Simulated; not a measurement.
# MgH2 (Pbcn): V_Mg, q = +1

Wanted: the geometry of V_Mg at charge +1 in MgH2 (Pbcn), and the states that it brings. We take a cell of 72 host atoms with 1 Mg taken out.

Calculated with an electronic-structure code; plane-wave PAW DFT, PBEsol; relaxation and single points of a defect supercell at fixed charge in a uniform background.

## Step 1: Set-up

The cell holds 71 atoms: 23 Mg and 48 H. Cell: a = 10.451 Å, b = 7.009 Å, c = 9.789 Å, α = 90.0°, β = 90.0°, γ = 98.6°. It derives from MgH2 (space group Pbcn). Nearest the centre at fractional (0.557, 0.613, 0.625): H64 at 1.90 Å, H68 at 1.90 Å, H70 at 1.94 Å, H26 at 1.94 Å, H58 at 1.99 Å, H49 at 1.99 Å, Mg38 at 3.06 Å, Mg2 at 3.06 Å. The cell carries charge +1.

Structure file:

```xyz
71
Lattice="8.9521 5.3937 0.0000 -4.4760 5.3937 0.0000 0.0000 0.0000 9.7893" Properties=species:S:1:pos:R:3 pbc="T T T"
Mg   -2.2380    4.4793    3.6710
Mg    2.2380    4.4793    3.6710
Mg    6.7140    4.4793    3.6710
Mg    0.0000    3.6112    1.2237
Mg    4.4760    3.6112    1.2237
Mg    4.4760    9.0049    1.2237
Mg   -2.2380    6.3081    1.2237
Mg    2.2380    6.3081    1.2237
Mg    6.7140    6.3081    1.2237
Mg    0.0000    1.7824    3.6710
Mg    0.0000    7.1761    3.6710
Mg    4.4760    7.1761    3.6710
H    -1.2085    4.8215    2.0611
H     3.2675    4.8215    2.0611
H     7.7435    4.8215    2.0611
H     1.0295    3.2690    2.8335
H     1.0295    8.6626    2.8335
H     5.5055    8.6626    2.8335
H    -1.0295    3.2690    4.5085
H     3.4466    3.2690    4.5085
H     3.4466    8.6626    4.5085
H    -3.2675    4.8215    0.3862
H     1.2085    4.8215    0.3862
H     5.6846    4.8215    0.3862
H    -1.2085    5.9658    4.5085
H     3.2675    5.9658    4.5085
H     7.7435    5.9658    4.5085
H     1.0295    2.1247    0.3862
H     1.0295    7.5184    0.3862
H     5.5055    7.5184    0.3862
H    -1.0295    2.1247    2.0611
H     3.4466    2.1247    2.0611
H     3.4466    7.5184    2.0611
H    -3.2675    5.9658    2.8335
H     1.2085    5.9658    2.8335
H     5.6846    5.9658    2.8335
Mg   -2.2380    4.4793    8.5656
Mg    2.2380    4.4793    8.5656
Mg    6.7140    4.4793    8.5656
Mg    0.0000    3.6112    6.1183
Mg    4.4760    3.6112    6.1183
Mg    4.4760    9.0049    6.1183
Mg   -2.2380    6.3081    6.1183
Mg    6.7140    6.3081    6.1183
Mg    0.0000    1.7824    8.5656
Mg    0.0000    7.1761    8.5656
Mg    4.4760    7.1761    8.5656
H    -1.2085    4.8215    6.9558
H     3.2675    4.8215    6.9558
H     7.7435    4.8215    6.9558
H     1.0295    3.2690    7.7282
H     1.0295    8.6626    7.7282
H     5.5055    8.6626    7.7282
H    -1.0295    3.2690    9.4031
H     3.4466    3.2690    9.4031
H     3.4466    8.6626    9.4031
H    -3.2675    4.8215    5.2808
H     1.2085    4.8215    5.2808
H     5.6846    4.8215    5.2808
H    -1.2085    5.9658    9.4031
H     3.2675    5.9658    9.4031
H     7.7435    5.9658    9.4031
H     1.0295    2.1247    5.2808
H     1.0295    7.5184    5.2808
H     5.5055    7.5184    5.2808
H    -1.0295    2.1247    6.9558
H     3.4466    2.1247    6.9558
H     3.4466    7.5184    6.9558
H    -3.2675    5.9658    7.7282
H     1.2085    5.9658    7.7282
H     5.6846    5.9658    7.7282
```

The host's dielectric constants go in as inputs: (4.23, 4.33, 4.34) for the electrons alone, (11.82, 11.40, 11.83) with the ions, computed on the host (DFPT, PBEsol).

The cell's shortest repeat is 7.0 Å.

The run is spin-polarised, with the moment locked to 3 μB.

## Step 2: Geometry, PBEsol

Each atom starts 0.05 Å or so off its site in a random direction. Forces are taken at the zone centre alone. The cell holds 1 electron fewer than the neutral one, with a uniform background that keeps it neutral on the whole. The moment is locked at 3 μB to get this spin state; other moments, where tried, are runs of their own.

Contents of qp1_M3.relax/input.yaml:

```yaml
crystal:
  lattice:
    - [8.95206302, 5.39366888, 0.0]
    - [-4.47603151, 5.39366888, 0.0]
    - [0.0, 0.0, 4.89464524]
  atoms:
    - { symbol: Mg, position: [0.11015604, 0.72031208, 0.75] }
    - { symbol: Mg, position: [0.44348938, 0.38697875, 0.75] }
    - { symbol: Mg, position: [0.77682271, 0.05364542, 0.75] }
    - { symbol: Mg, position: [0.22317729, 0.44635458, 0.25] }
    - { symbol: Mg, position: [0.55651062, 0.11302125, 0.25] }
    - { symbol: Mg, position: [0.88984396, 0.77968792, 0.25] }
    - { symbol: Mg, position: [0.22317729, 0.94635458, 0.25] }
    - { symbol: Mg, position: [0.55651062, 0.61302125, 0.25] }
    - { symbol: Mg, position: [0.88984396, 0.27968792, 0.25] }
    - { symbol: Mg, position: [0.11015604, 0.22031208, 0.75] }
    - { symbol: Mg, position: [0.44348938, 0.88697875, 0.75] }
    - { symbol: Mg, position: [0.77682271, 0.55364542, 0.75] }
    - { symbol: H, position: [0.20797435, 0.68595284, 0.42110026] }
    - { symbol: H, position: [0.54130768, 0.35261951, 0.42110026] }
    - { symbol: H, position: [0.87464102, 0.01928618, 0.42110026] }
    - { symbol: H, position: [0.27868955, 0.32738325, 0.57889974] }
    - { symbol: H, position: [0.61202289, 0.99404992, 0.57889974] }
    - { symbol: H, position: [0.94535622, 0.66071658, 0.57889974] }
    - { symbol: H, position: [0.12535898, 0.48071382, 0.92110026] }
    - { symbol: H, position: [0.45869232, 0.14738049, 0.92110026] }
    - { symbol: H, position: [0.79202565, 0.81404716, 0.92110026] }
    - { symbol: H, position: [0.05464378, 0.83928342, 0.07889974] }
    - { symbol: H, position: [0.38797711, 0.50595008, 0.07889974] }
    - { symbol: H, position: [0.72131045, 0.17261675, 0.07889974] }
    - { symbol: H, position: [0.27868955, 0.82738325, 0.92110026] }
    - { symbol: H, position: [0.61202289, 0.49404992, 0.92110026] }
    - { symbol: H, position: [0.94535622, 0.16071658, 0.92110026] }
    - { symbol: H, position: [0.20797435, 0.18595284, 0.07889974] }
    - { symbol: H, position: [0.54130768, 0.85261951, 0.07889974] }
    - { symbol: H, position: [0.87464102, 0.51928618, 0.07889974] }
    - { symbol: H, position: [0.05464378, 0.33928342, 0.42110026] }
    - { symbol: H, position: [0.38797711, 0.00595008, 0.42110026] }
    - { symbol: H, position: [0.72131045, 0.67261675, 0.42110026] }
    - { symbol: H, position: [0.12535898, 0.98071382, 0.57889974] }
    - { symbol: H, position: [0.45869232, 0.64738049, 0.57889974] }
    - { symbol: H, position: [0.79202565, 0.31404716, 0.57889974] }
  supercell: [1, 1, 2]
  defects: [{ vacancy: 43 }]
total_charge: 1
basis:
  ecutwfc: 420
  xc_grid: 2
hamiltonian:
  xc: pbesol
kpoints:
  mp_grid: { grid: [1, 1, 1] }
magnetization:
  spin_polarized: true
  initial_magnetization: 3
  spin_locking: { lock_magnetization: hard }
scf:
  occupations: { method: fixed }
  max_iter: 60
output:
  forces: true
  charged_corrections: { epsilon: [4.23, 4.33, 4.34], static_epsilon: [11.82, 11.4, 11.83] }
relax:
  f_tol: 0.02
  max_steps: 80
  random_displacement: { amplitude: 0.05, seed: 9999 }
checkpoint:
  write: "../qp1_M3.relax.run"
  compress: false
  write_wavefunctions: true
  write_every: 100000
```

Started as:

```console
$ dft run input.yaml --threads 4 --pin off --max-ram 6594MiB --backend cpu --events-out ev --progress --plain --runs-dir out
```

Numbers of over 12 decimals in the logs are rounded to 6 here.

Log:

```text
[... repeated set-up lines and file paths are left out, and long positions are rounded to six places ...]
Engine: dft, aarch64-unknown-linux-gnu
Pseudopotentials: kind: paw
Pseudopotential: Mg, paw, valence charge 10, recommended cutoff 420 eV (normal), Mg.paw
Pseudopotential: H, paw, valence charge 1, recommended cutoff 420 eV (normal), H.paw
Functional definition: PBEsol
  exchange = pbesol_x
  correlation = pbesol_c
Crystal: 71 atoms, lattice volume = 709.006 Å³
Basis set: ecut = 420 eV, 13899 PW (Γ), exchange–correlation on 144×96×144 points (8 copies of the dense FFT grid, shifted against one another)
Bands: 211, of which v1, the nominal top of the filled ones, is band 139 counted from 1 (138 counted from 0)
Symmetry: 1 space group operations
k-points: 1
Non-local potential: Mg, projectors of the file, l = 0: 3, l = 1: 2, l = 2: 1
Non-local potential: H, projectors of the file, l = 0: 2, l = 1: 1
PAW form: soft (Blöchl's): semilocal exchange-correlation on the pseudo side does not see the compensation charge
PAW frozen core: Mg, regenerated for the run's functional, and the local potential with it (the file was generated under x = pbe(κ = 0.804, μ = 0.219515), c = pbe(β = 0.066725))
PAW one-centre angular grid: Mg, 110 points (default); XC on 64 Gauss nodes
PAW one-centre angular grid: H, 110 points (default); XC on 64 Gauss nodes
Initial density: superposition of atomic densities (chi_scale 0.1, normalization cell, long waves kept (reshape's long-wave potential 0.03 eV rms))
Starting moments: Σ|m| = 3 μB on 71 of 71 sites
Initial wavefunctions: pseudopotential atomic-orbital guess
Functional: x = pbesol(κ = 0.804, μ = 0.123457), c = pbesol(β = 0.046)
SCF iter   1: F=—  HF=-44749.302686 eV  |F-HF|=—  |Δ(HF+E_count)|=         —  Δρ=3.75e-2 (↑3.75e-2 ↓3.52e-2)  dr2=3.27e1  dr2_m=4.36e-1  M=3.000 μB ∫|m|=3.048 μB  β_m=0.30  ethr=3.10e-3  ⟨swp⟩=6.0  Hψ=1155  notcnv=0  defer=135
preconditioner: auto → Resta (q_TF=auto, 2.333 Å⁻¹)  ε∞=2.5  [insulator: Δε(μ)=0.148 eV  Ē_g=11.143 eV  n_scr=156 (ndim 8)  ℏωp=13.4 eV  f_vac=0.000  ε∞_Penn≈2.5]
spin=Collinear: Resta preconditioning applied to the charge; magnetization (m = ρ↑ − ρ↓) channel mixes plain (no charge-response kernel on spin).
SCF iter   2: F=—  HF=-44743.477338 eV  |F-HF|=—  |Δ(HF+E_count)|=    5.83e0  Δρ=2.54e-2 (↑2.54e-2 ↓2.29e-2)  dr2=1.50e1  dr2_m=1.72e-1  M=3.000 μB ∫|m|=3.039 μB  β_m=0.59  ethr=3.10e-3  ⟨swp⟩=2.0  Hψ=445  notcnv=0  defer=138
SCF iter   3: F=—  HF=-44739.285647 eV  |F-HF|=—  |Δ(HF+E_count)|=    4.19e0  Δρ=1.32e-2 (↑3.62e-3 ↓1.32e-2)  dr2=4.61e0  dr2_m=2.16e-1  M=3.000 μB ∫|m|=3.142 μB  β_m=0.48  ethr=3.10e-3  ⟨swp⟩=3.0  Hψ=401  notcnv=0  defer=138
SCF iter   4: F=—  HF=-44738.624276 eV  |F-HF|=—  |Δ(HF+E_count)|=   6.61e-1  Δρ=5.48e-3 (↑2.10e-3 ↓5.48e-3)  dr2=5.91e-1  dr2_m=3.89e-2  M=3.000 μB ∫|m|=3.091 μB  β_m=0.64  ethr=1.66e-3  ⟨swp⟩=2.0  Hψ=443  notcnv=0  defer=140
SCF iter   5: F=—  HF=-44738.644167 eV  |F-HF|=—  |Δ(HF+E_count)|=   1.99e-2  Δρ=5.27e-3 (↑1.09e-3 ↓5.27e-3)  dr2=6.33e-1  dr2_m=3.89e-2  M=3.000 μB ∫|m|=3.101 μB  β_m=0.51  ethr=2.13e-4  ⟨swp⟩=3.0  Hψ=349  notcnv=0  defer=141
SCF iter   6: F=—  HF=-44738.613351 eV  |F-HF|=—  |Δ(HF+E_count)|=   3.08e-2  Δρ=1.64e-3 (↑6.63e-4 ↓1.64e-3)  dr2=5.87e-2  dr2_m=3.21e-3  M=3.000 μB ∫|m|=3.097 μB  β_m=0.58  ethr=2.13e-4  ⟨swp⟩=1.5  Hψ=291  notcnv=0  defer=141
SCF iter   7: F=—  HF=-44738.613851 eV  |F-HF|=—  |Δ(HF+E_count)|=   5.00e-4  Δρ=6.24e-4 (↑3.16e-4 ↓6.24e-4)  dr2=9.93e-3  dr2_m=4.96e-4  M=3.000 μB ∫|m|=3.099 μB  β_m=0.54  ethr=2.12e-5  ⟨swp⟩=2.5  Hψ=372  notcnv=0  defer=141
SCF iter   8: F=—  HF=-44738.614444 eV  |F-HF|=—  |Δ(HF+E_count)|=   5.92e-4  Δρ=4.67e-4 (↑1.45e-4 ↓4.67e-4)  dr2=4.42e-3  dr2_m=2.94e-4  M=3.000 μB ∫|m|=3.101 μB  β_m=0.52  ethr=3.58e-6  ⟨swp⟩=2.0  Hψ=393  notcnv=0  defer=141
SCF iter   9: F=—  HF=-44738.614474 eV  |F-HF|=—  |Δ(HF+E_count)|=   3.00e-5  Δρ=2.38e-4 (↑7.36e-5 ↓2.38e-4)  dr2=1.24e-3  dr2_m=7.57e-5  M=3.000 μB ∫|m|=3.101 μB  β_m=0.47  ethr=1.60e-6  ⟨swp⟩=1.0  Hψ=287  notcnv=0  defer=141
SCF iter  10: F=—  HF=-44738.614447 eV  |F-HF|=—  |Δ(HF+E_count)|=   2.69e-5  Δρ=3.77e-5 (↑3.07e-5 ↓3.77e-5)  dr2=3.26e-5  dr2_m=2.19e-6  M=3.000 μB ∫|m|=3.102 μB  β_m=0.56  ethr=4.46e-7  ⟨swp⟩=2.0  Hψ=309  notcnv=0  defer=141
SCF iter  11: F=—  HF=-44738.614458 eV  |F-HF|=—  |Δ(HF+E_count)|=   1.11e-5  Δρ=5.92e-5 (↑1.11e-5 ↓5.92e-5)  dr2=7.11e-5  dr2_m=5.35e-6  M=3.000 μB ∫|m|=3.102 μB  β_m=0.56  ethr=3.61e-9  ⟨swp⟩=4.0  Hψ=1009  notcnv=0
SCF iter  12: F=—  HF=-44738.614456 eV  |F-HF|=—  |Δ(HF+E_count)|=   1.70e-6  Δρ=1.41e-5 (↑4.36e-6 ↓1.41e-5)  dr2=3.76e-6  dr2_m=3.37e-7  M=3.000 μB ∫|m|=3.102 μB  β_m=0.69  ethr=3.61e-9  ⟨swp⟩=2.0  Hψ=810  notcnv=0
SCF iter  13: F=-44738.614456 eV  HF=-44738.614456 eV  |F-HF|=3.43e-7  |Δ(HF+E_count)|=   2.03e-7  Δρ=4.81e-6 (↑1.22e-6 ↓4.81e-6)  dr2=5.19e-7  dr2_m=3.94e-8  M=3.000 μB ∫|m|=3.102 μB  ethr=1.36e-9  ⟨swp⟩=2.5  Hψ=706  notcnv=0
SCF 1 converged in 13 iterations: F = -44738.614456 eV  dr2 = 5.19e-7
  greatest PAW one-centre occupation: 1.000 electrons in one spin orbital (limit 2), on the Mg atom at site 1 (counted from 0), in its partial waves of l = 0
relax step   1: F+E_penalty+E_count = -44738.61445607 eV  Δ(F+E_penalty+E_count) = +0.000e0 eV  max|allowed force component| = 4.093e-1 eV/Å  Δτ_max = 0.0000 Å  (13 SCF iters, dr2 threshold 1.00e-5 eV, accepted)
[... the SCF cycles and remarks between the steps are left out from here to the last step ...]
relax step   2: F+E_penalty+E_count = -44739.13477436 eV  Δ(F+E_penalty+E_count) = -5.203e-1 eV  max|allowed force component| = 2.117e-1 eV/Å  Δτ_max = 0.1937 Å  (8 SCF iters, dr2 threshold 1.05e-5 eV, accepted)
relax step   3: F+E_penalty+E_count = -44739.24767447 eV  Δ(F+E_penalty+E_count) = -1.129e-1 eV  max|allowed force component| = 1.642e-1 eV/Å  Δτ_max = 0.2000 Å  (8 SCF iters, dr2 threshold 2.80e-6 eV, accepted)
relax step   4: F+E_penalty+E_count = -44739.31219552 eV  Δ(F+E_penalty+E_count) = -6.452e-2 eV  max|allowed force component| = 1.182e-1 eV/Å  Δτ_max = 0.1919 Å  (7 SCF iters, dr2 threshold 7.21e-6 eV, accepted)
relax step   5: F+E_penalty+E_count = -44739.37175850 eV  Δ(F+E_penalty+E_count) = -5.956e-2 eV  max|allowed force component| = 1.459e-1 eV/Å  Δτ_max = 0.1964 Å  (6 SCF iters, dr2 threshold 7.24e-6 eV, accepted)
relax step   6: F+E_penalty+E_count = -44739.44808488 eV  Δ(F+E_penalty+E_count) = -7.633e-2 eV  max|allowed force component| = 2.094e-1 eV/Å  Δτ_max = 0.1951 Å  (6 SCF iters, dr2 threshold 1.10e-5 eV, accepted)
[...]
relax step  19: F+E_penalty+E_count = -44741.14255034 eV  Δ(F+E_penalty+E_count) = +2.807e-1 eV  max|allowed force component| = 4.435e0 eV/Å  Δτ_max = 0.1949 Å  (6 SCF iters, dr2 threshold 1.00e-4 eV, rejected (line search))
relax step  20: F+E_penalty+E_count = -44741.51227037 eV  Δ(F+E_penalty+E_count) = -8.903e-2 eV  max|allowed force component| = 2.312e-1 eV/Å  Δτ_max = 0.0948 Å  (7 SCF iters, accepted)
relax step  21: F+E_penalty+E_count = -44741.54624558 eV  Δ(F+E_penalty+E_count) = -3.398e-2 eV  max|allowed force component| = 1.360e-1 eV/Å  Δτ_max = 0.0974 Å  (5 SCF iters, dr2 threshold 7.63e-6 eV, accepted)
relax step  22: F+E_penalty+E_count = -44741.56509792 eV  Δ(F+E_penalty+E_count) = -1.885e-2 eV  max|allowed force component| = 5.504e-2 eV/Å  Δτ_max = 0.1440 Å  (6 SCF iters, dr2 threshold 2.64e-6 eV, accepted)
relax step  23: F+E_penalty+E_count = -44741.56561673 eV  Δ(F+E_penalty+E_count) = -5.188e-4 eV  max|allowed force component| = 6.643e-2 eV/Å  Δτ_max = 0.1251 Å  (7 SCF iters, dr2 threshold 4.96e-7 eV, accepted)
relax step  24: F+E_penalty+E_count = -44741.56856761 eV  Δ(F+E_penalty+E_count) = -2.951e-3 eV  max|allowed force component| = 1.153e-1 eV/Å  Δτ_max = 0.1008 Å  (6 SCF iters, dr2 threshold 7.22e-7 eV, accepted)
relax step  25: F+E_penalty+E_count = -44741.57021381 eV  Δ(F+E_penalty+E_count) = -1.646e-3 eV  max|allowed force component| = 3.412e-2 eV/Å  Δτ_max = 0.0454 Å  (5 SCF iters, dr2 threshold 1.33e-5 eV, accepted)
relax step  26: F+E_penalty+E_count = -44741.57345140 eV  Δ(F+E_penalty+E_count) = -3.238e-3 eV  max|allowed force component| = 2.118e-2 eV/Å  Δτ_max = 0.0280 Å  (6 SCF iters, accepted)
relax step  27: F+E_penalty+E_count = -44741.57362048 eV  Δ(F+E_penalty+E_count) = -1.691e-4 eV  max|allowed force component| = 7.875e-2 eV/Å  Δτ_max = 0.0220 Å  (6 SCF iters, accepted)
relax step  28: F+E_penalty+E_count = -44741.57423126 eV  Δ(F+E_penalty+E_count) = -6.108e-4 eV  max|allowed force component| = 7.263e-3 eV/Å  Δτ_max = 0.0128 Å  (4 SCF iters, dr2 threshold 2.39e-6 eV, accepted)
iter 1 solved again at ethr=1.07e-10 eV; its pass at ethr=3.10e-3 eV (dr2=2.98e-7 eV) is discarded
SCF iter   1: F=—  HF=-44741.574231 eV  |F-HF|=—  |Δ(HF+E_count)|=         —  Δρ=3.54e-6 (↑3.54e-6 ↓3.50e-6)  dr2=2.98e-7  dr2_m=7.53e-9  M=3.000 μB ∫|m|=3.082 μB  β_m=0.30  ethr=1.07e-10  ⟨swp⟩=1.0  Hψ=974  notcnv=0  defer=137
SCF iter   2: F=—  HF=-44741.574231 eV  |F-HF|=—  |Δ(HF+E_count)|=   4.71e-8  Δρ=2.67e-6 (↑2.66e-6 ↓2.67e-6)  dr2=1.76e-7  dr2_m=4.65e-9  M=3.000 μB ∫|m|=3.082 μB  β_m=0.65  ethr=1.07e-10  ⟨swp⟩=1.5  Hψ=286  notcnv=0  defer=137
SCF iter   3: F=-44741.574231 eV  HF=-44741.574231 eV  |F-HF|=8.08e-10  |Δ(HF+E_count)|=   8.53e-8  Δρ=2.73e-7 (↑2.36e-7 ↓2.73e-7)  dr2=1.56e-9  dr2_m=5.42e-11  M=3.000 μB ∫|m|=3.082 μB  ethr=3.61e-11  ⟨swp⟩=2.0  Hψ=1013  notcnv=0
SCF 29 converged in 3 iterations: F = -44741.574231 eV  dr2 = 1.56e-9
relax step  29: F+E_penalty+E_count = -44741.57423130 eV  Δ(F+E_penalty+E_count) = -4.146e-8 eV  max|allowed force component| = 7.275e-3 eV/Å  Δτ_max = 0.0000 Å  (3 SCF iters, accepted)
NSCF: frozen V_eff on 1 k-points
the band table was solved once a step of the walk had ended and its energy, with any forces and stress, was formed, with the checks that follow a solve (2039 applications of the Hamiltonian). They found nothing against the state; [...]
SCF converged after 3 iterations
Magnetization: 3.0000 μB (140.0000 up, 137.0000 down)
Absolute magnetization: 3.0825 μB (∫|ρ↑−ρ↓|, with the PAW one-centre terms)
Spin contamination: 0.0077 ħ² per cell (⟨S²⟩ above its minimum at these occupations)
Per-site moments (μB) at R_I (Å): [(0.000630093, 0.785931), (0.024188, 0.772759), (0.00141869, 0.787624), [... 68 left out ...]
Free energy (F): -44741.574231 eV
Harris-Foulkes:  -44741.574231 eV  (|F-HF|=8.08e-10)
Internal energy: -44741.574231 eV  (E = F + TS)
E sigma→0 (E₀):  -44741.574231 eV
Fermi energy:    4.344930 (↑ 4.344930, ↓ 1.913281) eV
--- Per-component energies (eV) ---
  E_band       = -8603.140191
  E_kinetic    = 2386.042123
  E_local      = -39938.379273  (includes V_loc(G=0)·N_el)
  E_nonlocal   = 2271.210692
  E_hartree    = 14360.446920
  E_xc         = -1079.613273
  E_vxc        = -1403.103635  (∫ρ·V_xc dr)
  E_paw        = -6487.871293  (= ΣΔE_a)
  E_vpaw       = -639.746629  (= ΣTr[D̂ρ^β])
  E_aug_tail   = -0.057931  (compensation charges beyond the density's cutoff)
  E_ewald      = -16254.706029
  E_core_change = 1.353832  (= ΣΔE_core)
  E_smearing   = -0.000000  (= −TS)
  E_closure    = 0.000000  (closes the sum)
  E_deformation_potential = 10.004189  (in the stress; not in F)
  Σ components = -44741.574231   (vs F -44741.574231, Δ=0.00e0)
--- Forces (eV/Å), atoms counted from 1 ---
  atom   1  Mg     0.00278670     0.00204593     0.00047105
  atom   2  Mg     0.00419246    -0.00026832     0.00697295
  [... 18 atoms left out ...]
  atom  21  H     -0.00148027     0.00356083    -0.00134065
  [... 4 atoms left out ...]
  atom  26  H     -0.00189636    -0.00319498     0.00698064
  [... 11 atoms left out ...]
  atom  38  Mg    -0.00161159     0.00171544    -0.00144638
  [... 10 atoms left out ...]
  atom  49  H      0.00279737     0.00580970    -0.00671105
  [... 2 atoms left out ...]
  atom  52  H     -0.00054693     0.00095791    -0.00301087
  [... 5 atoms left out ...]
  atom  58  H     -0.00394369    -0.00170785     0.00131689
  [... 5 atoms left out ...]
  atom  64  H     -0.00063344     0.00128386    -0.00260264
  [... 3 atoms left out ...]
  atom  68  H      0.00036675    -0.00050447     0.00023797
  [... 1 atom left out ...]
  atom  70  H      0.00023689    -0.00065411    -0.00153191
  [... 1 atom left out ...]
  max |Σ_I F_I| component: 1.93e-5 eV/Å
--- Charged-cell corrections in eV (Makov–Payne, q = +1.000 e, ε = [11.820, 11.400, 11.830]) ---
  F (periodic)     = -44741.574231  (uncorrected; the corrections below are reported, never added to it)
  E_corr1          = +0.187454  (monopole, q²α_M/2ε̄L, of the cell on which ε is isotropic)
  F Makov-Payne    = -44741.386778  (F + E_corr1; no measured alignment; for a localised charge, not one spread in a band: unchecked)
  no potential alignment in this run, which stands beside a crystal: run the host's input off dft write-host-input, and read the two finished runs by dft place-levels (neither reads a slab, a wire or a sheet, whose cell leaves a vacuum)
--- Band table (eV) ---
  k-point 0 ↑: bands = ["-71.6092", "-71.5342", "-71.5028", "-71.4851", [... 203 left out ...] "12.6979", "12.7686", "12.8034", "12.9628"]
  k-point 0 ↓: bands = ["-71.5846", "-71.5012", "-71.4994", "-71.4803", [... 203 left out ...] "12.8811", "12.9088", "13.0074", "13.1039"]
--- Relaxed structure (29 steps of the walk, 27 accepted, 0 SCFs on fresh bases) ---
  F+E_penalty+E_count = -44741.57423130 eV   max|allowed force component| = 7.275e-3 eV/Å
  atoms:
    - { symbol: Mg, position: [0.111604, 0.713136, 0.369888] }
    - { symbol: Mg, position: [0.433115, 0.368285, 0.371652] }
    [... 18 atoms left out ...]
    - { symbol: H, position: [0.774923, 0.804934, 0.469476] }
    [... 4 atoms left out ...]
    - { symbol: H, position: [0.605321, 0.433600, 0.546672] }
    [... 11 atoms left out ...]
    - { symbol: Mg, position: [0.440462, 0.395879, 0.875305] }
    [... 10 atoms left out ...]
    - { symbol: H, position: [0.575136, 0.411210, 0.628848] }
    [... 2 atoms left out ...]
    - { symbol: H, position: [0.609839, 0.986510, 0.786563] }
    [... 5 atoms left out ...]
    - { symbol: H, position: [0.439303, 0.640318, 0.552872] }
    [... 5 atoms left out ...]
    - { symbol: H, position: [0.482060, 0.750417, 0.566199] }
    [... 3 atoms left out ...]
    - { symbol: H, position: [0.686823, 0.686930, 0.723204] }
    [... 1 atom left out ...]
    - { symbol: H, position: [0.615837, 0.646582, 0.756992] }
    [... 1 atom left out ...]
```

It took 1.9 min on 4 threads of Arm Neoverse V2, shared host; peak memory 1.1 GiB.

[end of part 1 of 2]

[Logs are printed without paths, hosts, clocks, repeated set-up lines and the standing remarks that a program may print on its own settings, such as how far it seeks lower states.]

[Hosts, paths, dates, database ids (printed as entryN), source tags and the programs' standing remarks are cut or masked in the printed files.]

[A defect's name tells the site on which it was built; relaxed atoms can leave that site.]

[For some hosts the program warned that the k-mesh of the response run may be too coarse for force constants and the static dielectric constant; such warnings are not shown here.]
